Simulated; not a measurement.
# Bands by layer and vacuum level of the (111) face of PbO2 (18-atom slab)

Wanted: the bands by layer, the work function or ionisation potential, and valence spectra of the (111) face of PbO2 (18-atom slab). Spin–orbit coupling is left out of the bands unless a step names it.

Calculated with an electronic-structure code; DFT, LDA, plane-wave PAW, default files, scalar-relativistic.

### 1. Set-up

The cell holds 18 atoms: 12 O and 6 Pb. Its edges and angles: a = 3.821 Å, b = 3.821 Å, c = 31.160 Å, α = 90.0°, β = 90.0°, γ = 60.0°. It derives from PbO2. How the cell was made: stoichiometric; both faces alike. Regions: L1, 1 atom (1 O); L2, 1 atom (1 Pb); L3, 1 atom (1 O); mid, 2 atoms (2 O); rest, 13 atoms (8 O and 5 Pb). Vacuum lies along c.

### 2. Layer-resolved bands, DOS and potential

This is the main run. States are solved along the surface zone's path and weighed by where they lie along the normal, since photoemission sees the top layers.

Contents of input.yaml:

```yaml
crystal:
  lattice:
    - [3.8211937318, 0.0, 0.0]
    - [1.9105968659, 3.3092508445, 0.0]
    - [0.0, 0.0, 31.159953894]
  atoms:
    - { symbol: O, position: [0.6666666667, 0.6666666667, 0.7640619281] }
    - { symbol: Pb, position: [0.0, 0.0, 0.7399158702] }
    - { symbol: O, position: [0.3333333333, 0.3333333333, 0.7169124006] }
    - { symbol: O, position: [0.0, 0.0, 0.6684828681] }
    - { symbol: Pb, position: [0.3333333333, 0.3333333333, 0.6456104579] }
    - { symbol: O, position: [0.6666666667, 0.6666666667, 0.62198793] }
    - { symbol: O, position: [0.3333333333, 0.3333333333, 0.575096187] }
    - { symbol: Pb, position: [0.6666666667, 0.6666666667, 0.550064124] }
    - { symbol: O, position: [0.0, 0.0, 0.525032062] }
    - { symbol: O, position: [0.6666666667, 0.6666666667, 0.474967938] }
    - { symbol: Pb, position: [0.0, 0.0, 0.449935876] }
    - { symbol: O, position: [0.3333333333, 0.3333333333, 0.424903813] }
    - { symbol: O, position: [0.0, 0.0, 0.37801207] }
    - { symbol: Pb, position: [0.3333333333, 0.3333333333, 0.3543895421] }
    - { symbol: O, position: [0.6666666667, 0.6666666667, 0.3315171319] }
    - { symbol: O, position: [0.3333333333, 0.3333333333, 0.2830875994] }
    - { symbol: Pb, position: [0.6666666667, 0.6666666667, 0.2600841298] }
    - { symbol: O, position: [0.0, 1.0, 0.2359380719] }
kpoints:
  mp_grid: { grid: [12, 12, 1] }
scf:
  occupations: { method: fermi_dirac, width: 0.05 }
  n_extra_bands: 14
hamiltonian:
  xc: lda
  pseudopotentials: { kind: paw }
output:
  forces: true
  write_potential: true
  volumetric_format: []
  dos:
    projected:
      site_lists:
        layer_1: [0]
        layer_2: [1]
        layer_3: [2]
        middle: [8, 9]
        other_layers: [3, 4, 5, 6, 7, 10, 11, 12, 13, 14, 15, 16, 17]
    de: 0.05
    e_range: [-30, 12]
    method: { smearing: { sigma: 0.15, scheme: gaussian } }
  eigenstates:
    kpoints:
      - [-0.33333333, 0.33333333, 0.0]
      - [-0.375, 0.3125, 0.0]
      - [-0.41666667, 0.29166667, 0.0]
      - [-0.45833333, 0.27083333, 0.0]
      - [0.5, 0.25, 0.0]
      - [0.45833333, 0.22916667, 0.0]
      # [... 30 more points ...]
      - [-0.375, 0.25, 0.0]
      - [-0.35416667, 0.29166667, 0.0]
    e_range: [-8.0, 4.0]
    unfold:
      supercell_matrix: [[1, 0, 0], [0, 1, 0], [0, 0, 1]]
      layers:
        axis: 3
        edges: [0.107568, 0.307303, 0.428634, 0.571366, 0.692696, 0.892431]
```

Launch:

```console
$ dft run input.yaml --threads 8 --pin off --max-ram 20480MiB --backend cpu --events-out ev --progress --plain --runs-dir out
```

Numbers of over 12 decimals in the logs are rounded to 6 here.

The log of the run:

```text
scf.n_extra_bands = 14 over 78 filled bands (N_el = 156.0): the run solves 92 bands
Engine: dft, aarch64-unknown-linux-gnu
Pseudopotentials: kind: paw
Pseudopotential: O, paw, valence charge 6, recommended cutoff 420 eV (normal), O.paw
Pseudopotential: Pb, paw, valence charge 14, recommended cutoff 420 eV (normal), Pb.paw
Functional definition: SPW92
  exchange = slater_x
  correlation = pw_c
Crystal: 18 atoms, lattice volume = 394.027 Å³
Basis set: ecut = 420 eV, 7713 PW (Γ)
Bands: 92, of which v1, the nominal top of the filled ones, is band 78 counted from 1 (77 counted from 0)
Symmetry: 12 space group operations
Space group: P-3m1 (ITA 164), of the structure as read, at distance tolerance 7.3e-5 Å
k-points: 19 of 144
Non-local potential: O, projectors of the file, l = 0: 2, l = 1: 2, l = 2: 1
Non-local potential: Pb, projectors of the file, l = 0: 2, l = 1: 2, l = 2: 2, l = 3: 2
PAW form: soft (Blöchl's): semilocal exchange-correlation on the pseudo side does not see the compensation charge
PAW frozen core: O, regenerated for the run's functional, and the local potential with it (the file was generated under x = pbe(κ = 0.804, μ = 0.219515), c = pbe(β = 0.066725))
PAW frozen core: Pb, regenerated for the run's functional, and the local potential with it (the file was generated under x = pbe(κ = 0.804, μ = 0.219515), c = pbe(β = 0.066725))
PAW one-centre angular grid: O, 110 points (default); XC on 64 Gauss nodes
PAW one-centre angular grid: Pb, 590 points (default); XC on 64 Gauss nodes
Initial density: superposition of atomic densities (neutral atoms: chi_scale 0, normalization atom), corrected by the library's trained network
Initial wavefunctions: pseudopotential atomic-orbital guess
Functional: x = slater, c = lda
SCF iter   1: F=—  HF=-76259.658174 eV  |F-HF|=—  |Δ(HF+E_count)|=         —  Δρ=1.48e-2  dr2=1.13e0  ethr=1.77e-3  ⟨swp⟩=8.2  Hψ=8538  notcnv=0  defer=25
preconditioner: auto → LDOS  [metal: Δε(μ)=0.096 eV  Ē_g=14.529 eV  σ=0.050 eV  W_gap=0.44  n_scr=100 (ndim 8)  ℏωp=23.4 eV  f_vac=0.413  D(μ)=4.13/eV (n_scr^D=12)  β→1.0]
SCF iter   2: F=—  HF=-76259.654933 eV  |F-HF|=—  |Δ(HF+E_count)|=   3.24e-3  Δρ=1.62e-2  dr2=7.41e-1  ethr=7.22e-4  ⟨swp⟩=3.0  Hψ=3819  notcnv=0  defer=129
SCF iter   3: F=—  HF=-76259.448488 eV  |F-HF|=—  |Δ(HF+E_count)|=   2.06e-1  Δρ=1.83e-3  dr2=2.45e-2  ethr=4.75e-4  ⟨swp⟩=2.9  Hψ=3333  notcnv=0  defer=129
SCF iter   4: F=—  HF=-76259.446736 eV  |F-HF|=—  |Δ(HF+E_count)|=   1.75e-3  Δρ=1.03e-3  dr2=6.24e-3  ethr=1.57e-5  ⟨swp⟩=3.0  Hψ=3770  notcnv=0  defer=128
SCF iter   5: F=—  HF=-76259.446393 eV  |F-HF|=—  |Δ(HF+E_count)|=   3.44e-4  Δρ=2.08e-4  dr2=4.53e-4  ethr=4.00e-6  ⟨swp⟩=2.0  Hψ=2220  notcnv=0  defer=128
SCF iter   6: F=—  HF=-76259.446460 eV  |F-HF|=—  |Δ(HF+E_count)|=   6.71e-5  Δρ=7.17e-5  dr2=4.61e-5  ethr=2.90e-7  ⟨swp⟩=2.0  Hψ=2313  notcnv=0  defer=128
SCF iter   7: F=—  HF=-76259.446787 eV  |F-HF|=—  |Δ(HF+E_count)|=   3.27e-4  Δρ=2.10e-5  dr2=2.24e-6  ethr=2.95e-8  ⟨swp⟩=2.2  Hψ=2788  notcnv=0  defer=128
SCF iter   8: F=—  HF=-76259.446787 eV  |F-HF|=—  |Δ(HF+E_count)|=   2.98e-8  Δρ=7.78e-6  dr2=2.10e-7  ethr=1.43e-9  ⟨swp⟩=2.1  Hψ=3019  notcnv=0  defer=128
SCF iter   9: F=-76259.446787 eV  HF=-76259.446787 eV  |F-HF|=3.13e-8  |Δ(HF+E_count)|=   4.94e-8  Δρ=2.52e-6  dr2=5.20e-8  ethr=6.41e-11  ⟨swp⟩=24.5  Hψ=18736  notcnv=0
SCF 1 converged in 9 iterations: F = -76259.446787 eV  dr2 = 5.20e-8
  greatest PAW one-centre occupation: 0.987 electrons in one spin orbital (limit 2), on the Pb atom at site 13 (counted from 0), in its partial waves of l = 2
NSCF: frozen V_eff on 38 k-points
WARN: The output density's exchange-correlation potential varies sharply where the density is thin. Do not read a vacuum level from v_tot or v_xc, or from such a field of the output density. On a cell that repeats whose density bears no net charge and no dipole along the vacuum's axis use v_es (v_loc + v_h of the components); under efield.dipole_correction with no amplitude use v_es + v_field, which holds any externa [...]
SCF converged after 9 iterations
Free energy (F): -76259.446787 eV
Harris-Foulkes:  -76259.446787 eV  (|F-HF|=3.13e-8)
Internal energy: -76259.412368 eV  (E = F + TS)
E sigma→0 (E₀):  -76259.429578 eV
Entropy (-TS):   -0.034419 eV (-1.912 meV/atom)
Fermi energy:    2.730669 eV
--- Per-component energies (eV) ---
  E_band       = -1101.050998
  E_kinetic    = 3823.434306
  E_local      = -172397.809717  (includes V_loc(G=0)·N_el)
  E_nonlocal   = 2752.423634
  E_hartree    = 84580.941333
  E_xc         = -2155.464578
  E_vxc        = -1886.414888  (∫ρ·V_xc dr)
  E_paw        = -62438.824365  (= ΣΔE_a)
  E_vpaw       = -2554.558528  (= ΣTr[D̂ρ^β])
  E_aug_tail   = 0.029487  (compensation charges beyond the density's cutoff)
  E_ewald      = 69575.160755
  E_core_change = 0.696776  (= ΣΔE_core)
  E_smearing   = -0.034419  (= −TS)
  E_closure    = -0.000000  (closes the sum)
  Σ components = -76259.446787   (vs F -76259.446787, Δ=0.00e0)
--- Forces (eV/Å), atoms counted from 1 ---
  atom   1  O      0.00000000    -0.00000000     0.00366899
  atom   2  Pb    -0.00000000    -0.00000000     0.00324216
  atom   3  O      0.00000000     0.00000000    -0.00544110
  atom   4  O      0.00000000    -0.00000000    -0.01352749
  atom   5  Pb     0.00000000    -0.00000000     0.02169917
  atom   6  O      0.00000000     0.00000000     0.00202462
  atom   7  O     -0.00000000    -0.00000000    -0.57402738
  atom   8  Pb    -0.00000000     0.00000000    -0.30370486
  atom   9  O      0.00000000     0.00000000    -0.02221069
  atom  10  O      0.00000000    -0.00000000     0.02221069
  atom  11  Pb     0.00000000    -0.00000000     0.30370486
  atom  12  O      0.00000000     0.00000000     0.57402738
  atom  13  O      0.00000000    -0.00000000    -0.00202462
  atom  14  Pb     0.00000000     0.00000000    -0.02169917
  atom  15  O      0.00000000     0.00000000     0.01352749
  atom  16  O     -0.00000000    -0.00000000     0.00544110
  atom  17  Pb    -0.00000000     0.00000000    -0.00324216
  atom  18  O      0.00000000     0.00000000    -0.00366899
  max |Σ_I F_I| component: 7.40e-17 eV/Å
--- Band table (eV; the first three rows and the last of 19) ---
  k-point 0: bands = [... 74 lower, 1.4885, 1.5174, 1.5174, 1.8217, 1.9897, 2.1196, 2.9714, 4.0515, ... 10 higher]
  k-point 1: bands = [... 74 lower, 1.7207, 1.7210, 1.8537, 1.9121, 2.2470, 2.4582, 3.0910, 4.0845, ... 10 higher]
  k-point 2: bands = [... 74 lower, 1.9675, 1.9760, 2.0627, 2.1277, 2.9948, 3.1529, 3.4880, 4.2159, ... 10 higher]
  k-point 18: bands = [... 74 lower, 2.4470, 2.4470, 2.6085, 2.6085, 4.8783, 4.8783, 4.9405, 4.9405, ... 10 higher]
```

Elapsed: 38 s, on 8 threads of Arm Neoverse N1, shared host; peak memory 2.2 GiB.

In the SCF lines HF is the Harris–Foulkes energy and dr2 the Hartree energy of the density residual, in eV; the loop may stop once dr2 is under the threshold and the program's other checks hold. Hψ counts applications of the Hamiltonian.

Numbers from this step:

* free energy: -76259.4468 eV
* energy at zero smearing: -76259.4296 eV
* smearing term TS: 0.03442 eV
* Fermi energy: 2.731 eV
* symmetry operations: 12
* zero of energy: Fermi level
* share of occupied states in no projected shell: 0.0043 of the occupied states in the window
* DOS at the Fermi level: 4.577 states/eV/cell
* work function, upper face: 7.039 eV
* work function, lower face: 7.039 eV

A(k,E), total over k along the path and E. Zero: Fermi level.

Ten even steps from '_' (0.1 eV⁻¹) to '@' (20.7 eV⁻¹), each cell a mean:
```
--::::::..............................................::::--
......::--::..______________________....::::::::::::::......
__________..::..____________________..::..__________________
______________....________________....______________________
________________....__________....__________________________
::::::::....______....________..________....::::::::::::::::
##******++++++==--..............::==++******++++++++++++**##
..::::::----====++++++==--==++++++++++====--------====--::..
____..::::----====++**%%@@%%**++==------::::::::::......____
::::::::::::::::::::------------::..........____..__......::
::::::..........::--====++++====--::::..........__....::::::
::::--::::::::------==++**++====--------::::....::::--::::::
..::..::::----======----::------::::::::::::::::::::::::....
....::::--::::....::::........::----::::::::::::::::::::::..
::--::::............__________..__..::--::::::::::::::::::::
::::..........__..______________..______..::::::::::::::::::
__________________________________..________________________
____________________________________..______________________
____________..________________________..____________________
__________..__________......____________......______________
______......______..__________..______________........______
__..::....____..__________________..______............::..__
```
Columns: k along the path (Å⁻¹) from 0 to 2.59; rows upwards: E (eV) from -7.7 to 2.55.

A(k,E), top over k along the path and E. Zero: Fermi level.

Ten even steps from '_' (0.01 eV⁻¹) to '@' (4.14 eV⁻¹), each cell a mean:
```
::::....__________________________________________......::::
::::::----::____________________________::------------::::::
__________::--..____________________::--..__________________
______________::::______________..::..______________________
________________....__________..::__________________________
----::::....______....______..::________....::::::::::------
++++++++++++++==--::::::::::::::::==++******++++++++====++++
......::::::--==++++++==--==++++**++====--------------::....
____....::::::----==**%%@@%%**==--::::..................____
::::::::::..::::..::----------::......________________....::
::::............::----------------::....____________..::::::
::::::::..::::::--::------------------::............::::::::
..::::::::::::::::::::::....::::::::::------------::::::....
......::::::............__............::::::::::::::::::::..
::::..........________________..____......................::
________________________________..__________............____
____________________..______________________________________
____________________________________________________________
__________________________________..__..____________________
__________....________________________......________________
______........__________________________............________
__..::....______________________________..............::..__
```
Columns: k along the path (Å⁻¹) from 0 to 2.59; rows upwards: E (eV) from -7.7 to 2.55.

A(k,E), middle over k along the path and E. Zero: Fermi level.

Values in eV⁻¹, 12 rows by 16 columns, each cell a mean:
```
1.49 1.52 1.40 0.87 0.58 0.50 0.39 0.43 0.54 0.68 0.94 1.02 1.01 1.22 1.46 1.50
0.09 0.10 0.24 0.78 0.71 0.45 0.44 0.44 0.50 0.81 0.68 0.49 0.44 0.26 0.11 0.09
0.14 0.18 0.16 0.12 0.40 0.42 0.29 0.31 0.50 0.25 0.12 0.14 0.15 0.16 0.16 0.14
2.63 2.28 1.98 1.63 1.10 0.63 0.37 0.45 0.79 1.30 1.83 2.06 2.08 2.10 2.17 2.65
0.47 1.05 1.48 1.88 2.40 2.77 2.96 2.90 2.55 2.27 1.80 1.60 1.60 1.47 1.21 0.49
1.24 0.94 0.99 1.01 1.24 1.93 2.45 2.29 1.79 1.09 0.72 0.57 0.54 0.57 0.91 1.22
1.13 1.25 1.18 1.54 2.11 2.37 2.51 2.48 2.03 1.65 1.37 1.17 1.10 1.23 1.20 1.09
1.06 1.42 1.58 1.34 1.07 0.93 0.58 0.72 1.17 1.53 1.51 1.39 1.38 1.32 1.23 1.11
1.27 0.84 0.62 0.54 0.49 0.24 0.31 0.28 0.34 0.34 0.67 1.05 1.12 1.11 1.07 1.24
0.06 0.07 0.09 0.37 0.36 0.39 0.32 0.35 0.37 0.42 0.30 0.07 0.07 0.07 0.07 0.06
0.04 0.05 0.44 0.52 0.40 0.32 0.51 0.41 0.32 0.46 0.48 0.48 0.41 0.24 0.05 0.04
0.28 0.80 0.68 0.42 0.52 0.39 0.13 0.23 0.49 0.45 0.46 0.60 0.56 0.66 0.69 0.27
```
Columns: k along the path (Å⁻¹) from 0 to 2.59; rows upwards: E (eV) from -7.7 to 2.55.

Peaks of A(k,E) at the labelled points: for each region the eleven nearest the zero at most, each over 6 % of that point's highest, and the highest may be left out; weight and spread sum the levels within three half widths or 0.3 eV, so near peaks share levels. Peaks of the spectral function, the first 40 of 96 rows:

| point | weight on | E (eV) | A (1/eV) | weight near the peak | rms spread of levels (eV) |
| --- | --- | --- | --- | --- | --- |
| K | total | -3.48 | 10.24 | 3 | 0.044 |
| K | total | -2.84 | 10.68 | 3 | 0.039 |
| K | total | -2.3 | 9.875 | 4 | 0.159 |
| K | total | -1.88 | 9.756 | 3 | 0.061 |
| K | total | -0.66 | 15.82 | 7 | 0.095 |
| K | total | -0.52 | 16.53 | 10 | 0.148 |
| K | total | -0.48 | 16.53 | 10 | 0.148 |
| K | total | -0.3 | 14.76 | 9 | 0.152 |
| K | total | -0.14 | 11.09 | 5 | 0.094 |
| K | total | 2.18 | 14.14 | 4 | 0.031 |
| K | total | 2.62 | 8.396 | 2 | 0.007 |
| K | top | -4.56 | 0.878 | 0.477 | 0.135 |
| K | top | -4.28 | 1.358 | 0.702 | 0.183 |
| K | top | -4.1 | 1.132 | 0.513 | 0.101 |
| K | top | -3.52 | 1.716 | 0.549 | 0.047 |
| K | top | -2.86 | 2.079 | 0.612 | 0.041 |
| K | top | -2.3 | 1.878 | 0.689 | 0.135 |
| K | top | -1.88 | 1.829 | 0.499 | 0.051 |
| K | top | -0.46 | 3.2 | 1.284 | 0.122 |
| K | top | -0.12 | 3.408 | 0.981 | 0.067 |
| K | top | 2.14 | 3.723 | 0.942 | 0.006 |
| K | top | 2.62 | 0.508 | 0.101 | 0.007 |
| K | middle | -4.3 | 1.259 | 1.535 | 0.175 |
| K | middle | -4.1 | 1.163 | 0.394 | 0.101 |
| K | middle | -3.48 | 2.947 | 0.867 | 0.044 |
| K | middle | -2.86 | 2.261 | 0.661 | 0.041 |
| K | middle | -2.3 | 1.651 | 0.835 | 0.177 |
| K | middle | -1.98 | 2.098 | 0.774 | 0.064 |
| K | middle | -1.88 | 2.192 | 0.774 | 0.064 |
| K | middle | -0.68 | 5.765 | 1.657 | 0.06 |
| K | middle | -0.32 | 3.812 | 1.385 | 0.106 |
| K | middle | 2.2 | 5.553 | 1.414 | 0.006 |
| K | middle | 2.62 | 0.569 | 0.09 | 0.007 |
| Γ | total | -2.58 | 13.55 | 8 | 0.182 |
| Γ | total | -2.4 | 13.1 | 7 | 0.165 |
| Γ | total | -2.14 | 12.29 | 5 | 0.128 |
| Γ | total | -1.48 | 26.53 | 14 | 0.131 |
| Γ | total | -1.24 | 20.78 | 10 | 0.105 |
| Γ | total | -0.9 | 6.876 | 3 | 0.122 |
| Γ | total | -0.74 | 6.869 | 3 | 0.122 |

(Part 1 of 2 ends here.)

[Logs are printed without paths, hosts, clocks, repeated set-up lines and the standing remarks that a program may print on its own settings, such as how far it seeks lower states.]

[Hosts, paths, dates, database ids (printed as entryN), source tags and the programs' standing remarks are cut or masked in the printed files.]

[Maps of the electrostatic potential energy from the program leave out the sawtooth potential of an applied field or a dipole correction, so their vacuum need not be flat; work functions include it.]
